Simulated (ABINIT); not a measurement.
# GeS (Pnma): Bethe-Salpeter spectra with ABINIT, part 2 of 2

Wanted: excitons and ε₂ of GeS (Pnma), with cost.

ABINIT 10.8.3; PBE and many-body steps on it, plane waves. Known limits of the many-body steps: not at the basis limit; no spin-orbit coupling; coarse k mesh; bindings not settled in the k mesh.

So far. Step 4 (Self-energy, 1×4×4 mesh, 142 bands, screening to 95.2 …): The gap on the mesh goes from 1.13 eV to 1.68 eV, a correction of +0.55 eV. Step 5 (Excitons): The lowest state lies at 1.470 eV, 0.211 eV under the direct gap.

### 6. Triplet (no exchange term)

Level of this step: Bethe-Salpeter equation on PBE with a scissors shift, plane waves, norm-conserving pseudopotentials (ABINIT).

Contents of run.abi:

```
acell 3*1.0 Angstrom
rprim 
  10.481000000000 0.000000000000 0.000000000000
  0.000000000000 3.646000000000 0.000000000000
  0.000000000000 0.000000000000 4.299000000000
ntypat 2
znucl 32 16
natom 8
typat 1 1 1 1 2 2 2 2
xred 
  0.122100000000 0.250000000000 0.127700000000
  0.377900000000 0.750000000000 0.627700000000
  0.622100000000 0.250000000000 0.372300000000
  0.877900000000 0.750000000000 0.872300000000
  0.849500000000 0.250000000000 0.502300000000
  0.650500000000 0.750000000000 0.002300000000
  0.349500000000 0.250000000000 0.997700000000
  0.150500000000 0.750000000000 0.497700000000
pp_dirpath "pseudos"
pseudos "Ge.upf, S.upf"
ecut 56
ngkpt 1 4 4
nshiftk 1
shiftk 0 0 0
kptopt 1
chksymbreak 0
istwfk *1
occopt 1
irdwfk 1
optdriver 99
bs_calctype 1
mbpt_sciss 0.550 eV
bs_loband 47
nband 66
bs_exchange_term 0
bs_coulomb_term 11
bs_coupling 0
bs_algorithm 1
bs_freq_mesh 0 6 0.05 eV
zcut 0.15 eV
ecuteps 3.5
ecutwfn 28
inclvkb 2
irdscr 1
indata_prefix "in"
outdata_prefix "out"
tmpdata_prefix "tmp"
```

Command:

```console
$ OMP_NUM_THREADS=1 mpirun -n 8 abinit run.abi > log
```

Numbers of over 12 decimals in the logs are rounded to 6 here.

What it wrote:

```text
.Version 10.8.3 of ABINIT. v10.8.2 released Aug 2026.

 Symmetries : space group Pn m a (# 62); Bravais oP (primitive ortho.)
[... echo of the input left out ...]
== DATASET  1 ==================================================================
-   mpi_nproc: 8, omp_nthreads: 1 (-1 if OMP is not activated)

--- !DatasetInfo
iteration_state: {dtset: 1, }
dimensions: {natom: 8, nkpt: 9, mband: 66, nsppol: 1, nspinor: 1, nspden: 1, mpw: 7876, }
cutoff_energies: {ecut:  28.0, pawecutdg:  -1.0, }
electrons: {nelect:   1.12000000E+02, charge:   0.00000000E+00, occopt:   1.00000000E+00, tsmear:   1.00000000E-02, }

 Exciton: Calculation of dielectric properties by solving the Bethe-Salpeter equation
 in frequency domain and reciprocal space on a transitions basis set.
 Based on a program developed by L. Reining, V. Olevano, F. Sottile,
 S. Albrecht, and G. Onida. Incorporated in ABINIT by M. Giantomassi.

.Using double precision arithmetic ; gwpc =  8

[... cell and pseudopotentials left out ...]
--------------------------------------------------------------------------------

 ==== K-mesh for the wavefunctions ====
 Number of points in the irreducible wedge :     9
[... list of points left out ...]
 Together with  8 symmetry operations and time-reversal symmetry
 yields    16 points in the full Brillouin Zone.

 ==== Q-mesh for the screening function ====
 Number of points in the irreducible wedge :     9
[... list of points left out ...]
 Together with  8 symmetry operations and time-reversal symmetry
 yields    16 points in the full Brillouin Zone.

 vcoul_init : cutoff-mode = AUXILIARY_FUNCTION
 q-points for optical limit:   1
     1)      0.000010    0.000020    0.000030
 setmesh: FFT mesh size selected  =    72x   30x   32
          total number of points  =        69120
[...]
q = (  0.000000  0.000000  1.292964) [r.l.u.]
 Number of electrons calculated from density =  111.4867; Expected =  112.0000
 average of density, n =  0.100563
 r_s =    1.3340
 omega_plasma =   30.5897 [eV]

. Writing resonant excitonic Hamiltonian on file out_BSR; file size=   0.02 [Gb].
 Direct diagonalization of the resonant excitonic Hamiltonian, Matrix size= 1600
. Using LAPACK sequential version.
 Excitonic eigenvalues in eV up to n=   32
   1.43436   1.89467   1.94801   2.06491   2.12196   2.19325   2.20567   2.20765
   2.20785   2.23523   2.24545   2.25014   2.26034   2.27099   2.30519   2.32801
   2.32870   2.33545   2.35402   2.37781   2.38141   2.44656   2.44847   2.46576
   2.49947   2.52196   2.53115   2.58859   2.61020   2.62074   2.62603   2.66179

 First excitonic eigenvalue=    1.43 [eV]
 Last  excitonic eigenvalue=   10.93 [eV]

 GW  direct gap       1.68  0.00 [eV]
 EXC direct gap       1.43  0.00 [eV]
 EXC binding energy   0.25  0.00 [eV]

 Excitonic eigenvalues up to the GW energy gap [eV]
  1 (  1.43  0.00)

 Macroscopic dielectric function:
 omega [eV] <KS_RPA_nlf>  <GW_RPA_nlf>  <BSE>
   0.0000  17.0302   0.0000  14.4657   0.0000  17.4762   0.0000
   0.0500  17.0359   0.0349  14.4687   0.0183  17.4818   0.0340
   0.1000  17.0531   0.0700  14.4778   0.0367  17.4985   0.0682
[...]
0.4000  17.4073   0.2996  14.6627   0.1526  17.8431   0.2888
   0.4500  17.5119   0.3437  14.7164   0.1735  17.9442   0.3303

 Writing KS-RPA macroscopic dielectric function without local fields to file: out_RPA_NLF_MDF
 Writing GW-RPA macroscopic dielectric function without local fields to file: out_GW_NLF_MDF
 Writing EXC Macroscopic dielectric function to file: out_EXC_MDF

== END DATASET(S) ==============================================================
================================================================================

 -outvars: echo values of variables after computation  --------
           etotal      0.0000000000E+00
            nband          66
             nkpt           9
          spgroup          62
 [... the other variables as echoed above ...]

 Calculation completed.
```

The job ended after 2.2 min (8 MPI ranks of Arm Neoverse V2, shared host; peak memory 2.8 GiB; 18 min of CPU time).

The lowest triplet lies at 1.434 eV; without spin-orbit coupling triplets are dark, so no spectrum is read.

### 7. Beyond Tamm-Dancoff

run.abi, as its differences from that of step 6:

```diff
@@ -32,7 +32,7 @@
 mbpt_sciss 0.550 eV
-bs_loband 47
-nband 66
-bs_exchange_term 0
+bs_loband 49
+nband 65
+bs_exchange_term 1
 bs_coulomb_term 11
-bs_coupling 0
+bs_coupling 1
 bs_algorithm 1
```

What it wrote:

```text
.Version 10.8.3 of ABINIT. v10.8.2 released Aug 2026.

 Symmetries : space group Pn m a (# 62); Bravais oP (primitive ortho.)
[... echo of the input left out ...]
== DATASET  1 ==================================================================
-   mpi_nproc: 8, omp_nthreads: 1 (-1 if OMP is not activated)

--- !DatasetInfo
iteration_state: {dtset: 1, }
dimensions: {natom: 8, nkpt: 9, mband: 65, nsppol: 1, nspinor: 1, nspden: 1, mpw: 7876, }
cutoff_energies: {ecut:  28.0, pawecutdg:  -1.0, }
electrons: {nelect:   1.12000000E+02, charge:   0.00000000E+00, occopt:   1.00000000E+00, tsmear:   1.00000000E-02, }

 Exciton: Calculation of dielectric properties by solving the Bethe-Salpeter equation
 in frequency domain and reciprocal space on a transitions basis set.
 Based on a program developed by L. Reining, V. Olevano, F. Sottile,
 S. Albrecht, and G. Onida. Incorporated in ABINIT by M. Giantomassi.

.Using double precision arithmetic ; gwpc =  8

[... cell and pseudopotentials left out ...]
--------------------------------------------------------------------------------

 ==== K-mesh for the wavefunctions ====
 Number of points in the irreducible wedge :     9
[... list of points left out ...]
 Together with  8 symmetry operations and time-reversal symmetry
 yields    16 points in the full Brillouin Zone.

 ==== Q-mesh for the screening function ====
 Number of points in the irreducible wedge :     9
[... list of points left out ...]
 Together with  8 symmetry operations and time-reversal symmetry
 yields    16 points in the full Brillouin Zone.

 vcoul_init : cutoff-mode = AUXILIARY_FUNCTION
 q-points for optical limit:   1
     1)      0.000010    0.000020    0.000030
 setmesh: FFT mesh size selected  =    72x   30x   32
          total number of points  =        69120
[...]
q = (  3.152258  0.000000  0.000000) [r.l.u.]
 q = (  0.000000  1.096568  0.000000) [r.l.u.]
 q = (  0.000000  0.000000  1.292964) [r.l.u.]
 q = (  3.152258  0.000000  0.000000) [r.l.u.]
 q = (  0.000000  1.096568  0.000000) [r.l.u.]
 q = (  0.000000  0.000000  1.292964) [r.l.u.]
 Number of electrons calculated from density =  111.4867; Expected =  112.0000
 average of density, n =  0.100563
 r_s =    1.3340
 omega_plasma =   30.5897 [eV]

. Writing resonant excitonic Hamiltonian on file out_BSR; file size=   0.01 [Gb].
. Writing coupling excitonic Hamiltonian on file out_BSC; file size=   0.01 [Gb].
. Direct diagonalization of the full excitonic Hamiltonian, Matrix size= 2304
. Using LAPACK sequential version to solve FHv = ev with H positive definite.
 First excitonic eigenvalue:    1.47 [eV].
 Last  excitonic eigenvalue:   11.29 [eV].

 GW  direct gap       1.68  0.00 [eV]
 EXC direct gap       1.47  0.00 [eV]
 EXC binding energy   0.21  0.00 [eV]

 Excitonic eigenvalues up to the GW energy gap [eV]
*** (  1.47  0.00)

 Macroscopic dielectric function:
 omega [eV] <KS_RPA_nlf>  <GW_RPA_nlf>  <BSE>
   0.0000  16.1592   0.0000  13.6755   0.0000  14.5740   0.0000
   0.0500  16.1648   0.0344  13.6784   0.0180  14.5782   0.0255
   0.1000  16.1817   0.0691  13.6873   0.0360  14.5908   0.0511
[...]
0.4000  16.5312   0.2957  13.8688   0.1498  14.8489   0.2154
   0.4500  16.6345   0.3394  13.9215   0.1704  14.9245   0.2460

 Writing KS-RPA macroscopic dielectric function without local fields to file: out_RPA_NLF_MDF
 Writing GW-RPA macroscopic dielectric function without local fields to file: out_GW_NLF_MDF
 Writing EXC Macroscopic dielectric function to file: out_EXC_MDF

== END DATASET(S) ==============================================================
================================================================================

 -outvars: echo values of variables after computation  --------
           etotal      0.0000000000E+00
            nband          65
             nkpt           9
          spgroup          62
 [... the other variables as echoed above ...]

 Calculation completed.
```

Elapsed: 2.9 min, on 8 MPI ranks; peak memory 2.5 GiB.

Numbers from this step:

```
direct gap of the transition levels              : 1.681 eV
transitions in the window                        : 1152
lowest state                                     : 1.47 eV
binding of the lowest state below the direct gap : 0.2110 eV
Coulomb term of one mesh cell                    : 0.2509 eV
```

The binding is 0.84 times the screened Coulomb term of one mesh cell (0.25 eV), so it is not shown settled.

The lowest state lies at 1.470 eV, 0.211 eV under the direct gap.

### 8. Model screening

run.abi, as its differences from that of step 7:

```diff
@@ -32,9 +32,9 @@
 mbpt_sciss 0.550 eV
-bs_loband 49
-nband 65
+bs_loband 45
+nband 68
 bs_exchange_term 1
-bs_coulomb_term 11
-bs_coupling 1
-bs_algorithm 1
-bs_freq_mesh 0 6 0.05 eV
+bs_coulomb_term 21
+bs_coupling 0
+bs_algorithm 2
+bs_freq_mesh 0 8 0.05 eV
 zcut 0.15 eV
@@ -43,3 +43,6 @@
 inclvkb 2
-irdscr 1
+mdf_epsinf 11.81
+irdden 1
+bs_haydock_niter 300
+bs_haydock_tol -0.02 0
 indata_prefix "in"
```

What it wrote:

```text
.Version 10.8.3 of ABINIT. v10.8.2 released Aug 2026.

 Symmetries : space group Pn m a (# 62); Bravais oP (primitive ortho.)
[... echo of the input left out ...]
== DATASET  1 ==================================================================
-   mpi_nproc: 8, omp_nthreads: 1 (-1 if OMP is not activated)

--- !DatasetInfo
iteration_state: {dtset: 1, }
dimensions: {natom: 8, nkpt: 9, mband: 68, nsppol: 1, nspinor: 1, nspden: 1, mpw: 7876, }
cutoff_energies: {ecut:  28.0, pawecutdg:  -1.0, }
[...]
0.0500  17.3459   0.0350  14.7562   0.0184  16.0649   0.0260
   0.1000  17.3631   0.0702  14.7653   0.0369  16.0777   0.0520
[...]
0.4000  17.7183   0.3003  14.9510   0.1532  16.3402   0.2187
   0.4500  17.8232   0.3446  15.0049   0.1742  16.4170   0.2495

== END DATASET(S) ==============================================================
================================================================================

 -outvars: echo values of variables after computation  --------
           etotal      0.0000000000E+00
            nband          68
             nkpt           9
          spgroup          62
 [... the other variables as echoed above ...]

 Calculation completed.
```

It took 3.6 min on 8 MPI ranks; peak memory 3 GiB.

Numbers from this step:

```yaml
direct_gap_of_the_transition_levels: 1.681 eV
transitions_in_the_window: 2304
coulomb_term_of_one_mesh_cell: 0.2509 eV
```

The ε₂ has structure finer than the step of the table below, so its rows give means over 0.25 eV, whole bins alone (the curve runs from 0 to 7.95 eV). Peaks (eV: height): BSE 2.300: 26.9, 3.050: 24.8, 4.150: 17.6; no electron-hole interaction 2.500: 25.0, 3.250: 23.9, 4.950: 21.9; Kohn-Sham, no shift 1.950: 24.9, 2.700: 23.9, 4.400: 21.9.

Mean over the three Cartesian directions of q; broadening 0.15 eV; transition window only. Limits: finite bands, cutoff and mesh; no spin-orbit coupling; coarse k mesh; exciton not shown settled in the k mesh. Table of ε₂ by photon energy; means over each step:

```
photon energy (eV)    BSE  no electron-hole interaction  Kohn-Sham, no shift
              0.25  0.133                        0.0939                0.181
              0.50  0.284                         0.197                0.396
              0.75  0.477                         0.322                0.702
              1.00  0.763                         0.489                 1.26
              1.25   1.28                         0.742                 2.43
              1.50   2.39                          1.21                 6.38
              1.75   5.77                          2.18                 13.7
              2.00   13.6                          5.27                 22.4
              2.25   23.9                          11.8                 17.4
              2.50   20.6                          22.3                 17.3
              2.75   18.3                          18.1                 21.8
              3.00   23.0                          16.4                 16.0
              3.25   19.2                          22.2                 12.1
              3.50   14.5                          16.8                 14.1
              3.75   13.7                          12.7                 18.4
              4.00   17.2                          13.2                 19.5
              4.25   16.7                          17.7                 20.2
              4.50   16.4                          19.7                 20.4
              4.75   16.9                          19.6                 15.1
              5.00   12.7                          21.0                 12.5
              5.25   8.86                          16.2                 12.1
              5.50   9.46                          12.6                 10.6
              5.75   9.71                          12.3                 9.29
              6.00   8.36                          10.9                 8.29
              6.25   7.52                          9.49                 7.13
              6.50   6.37                          8.58                 5.80
              6.75   5.31                          7.32                 5.30
              7.00   4.82                          6.06                 4.11
              7.25   4.56                          5.43                 3.49
              7.50   3.91                          4.32                 2.52
              7.75   2.89                          3.66                 2.10
```

### 9. The runs together

Times are wall times on 8 MPI ranks of Arm Neoverse V2, shared host, good to a factor of about two.

| run | mesh | transitions | broadening (eV) | direct gap (eV) | lowest state (eV) | binding (eV) | mesh cell's term (eV) | tallest peak (eV) | height | time |
| --- | --- | --- | --- | --- | --- | --- | --- | --- | --- | --- |
| excitons | 1×4×4 | 2304 | 0.15 | 1.681 | 1.470 | 0.211 | 0.251 | 2.30 | 27.9 | 4.5 min |
| triplet (no exchange term) | 1×4×4 | 1600 | 0.15 | 1.681 | 1.434 | 0.247 | 0.251 | - | - | 2.2 min |
| beyond Tamm-Dancoff | 1×4×4 | 1152 | 0.15 | 1.681 | 1.470 | 0.211 | 0.251 | 2.30 | 26.4 | 2.9 min |
| model screening | 1×4×4 | 2304 | 0.15 | 1.681 | - | - | 0.251 | 2.30 | 26.9 | 3.6 min |

### 10. Summary of results

```json
{
  "excitons": "lowest state 1.470 eV (not settled in the k mesh)",
  "triplet (no exchange term)": "lowest state 1.434 eV (not settled in the k mesh)",
  "beyond Tamm-Dancoff": "lowest state 1.470 eV (not settled in the k mesh)",
  "model screening": "tallest peak 2.3 eV"
}
```

What this shows: On the 1×4×4 mesh the lowest exciton lies at 1.470 eV, 0.211 eV below the direct gap; one cell of the mesh carries a screened Coulomb term of 0.25 eV by a cubic estimate, rough for this lattice, so this binding is not shown settled. That state is dark or weak; the first strong one lies at 1.948 eV. Bindings below are those of the lowest state. Triplet (no exchange term), against «excitons (1×4×4)»: the lowest state moves by −0.035 eV (keys changed: bs_loband, nband, bs_exchange_term and bs_freq_mesh). Triplets are dark. Beyond Tamm-Dancoff, against «excitons (1×4×4)»: the lowest state stays within 0.01 eV (keys changed: bs_loband, nband, bs_coupling and bs_freq_mesh). Model screening, against «excitons (1×4×4)»: the tallest peak stays (keys changed: bs_coulomb_term, bs_algorithm, irdscr, mdf_epsinf, irdden, bs_haydock_niter and bs_haydock_tol). For «beyond Tamm-Dancoff» the program prints the energy to 0.01 eV alone, so further digits and smaller shifts mean nothing. A rigid shift treats all transitions alike. In the G0W0 table the openings from the upper filled bands to the empty bands at the same k run from +0.52 to +0.68 eV (median +0.60), where the shift is +0.55 eV, so peaks stand off by such differences. Lines within a few meV of each other can be one level split by numerical noise, or distinct levels. Screening is static and electronic alone, and only transitions inside the band window count. The 1×4×4 mesh is coarse for this cell, which bears on the long-range parts of exchange and screening. The many-body steps are scalar-relativistic: spin-orbit coupling is not in them.

[Paths, hosts, dates, memory and timing lines, banners, echoed tables and standing remarks are left out of the program output.]

[Logs are printed without paths, hosts, clocks, repeated set-up lines and the standing remarks that a program may print on its own settings, such as how far it seeks lower states.]

[Runs of the session that timed out or met a known fault of the program may be left out.]

[Hosts, paths, dates, database ids (printed as entryN), source tags and the programs' standing remarks are cut or masked in the printed files.]

[G0W0 gaps are taken among the corrected bands and points alone; a level outside them can change the order at an edge.]

[Where the unnamed code stands beside ABINIT at settings called matched, ABINIT's density can come from a denser mesh and the files from another edition; pairs whose starting gaps differed by over 0.03 eV were left out, so agreement reads better than it is.]
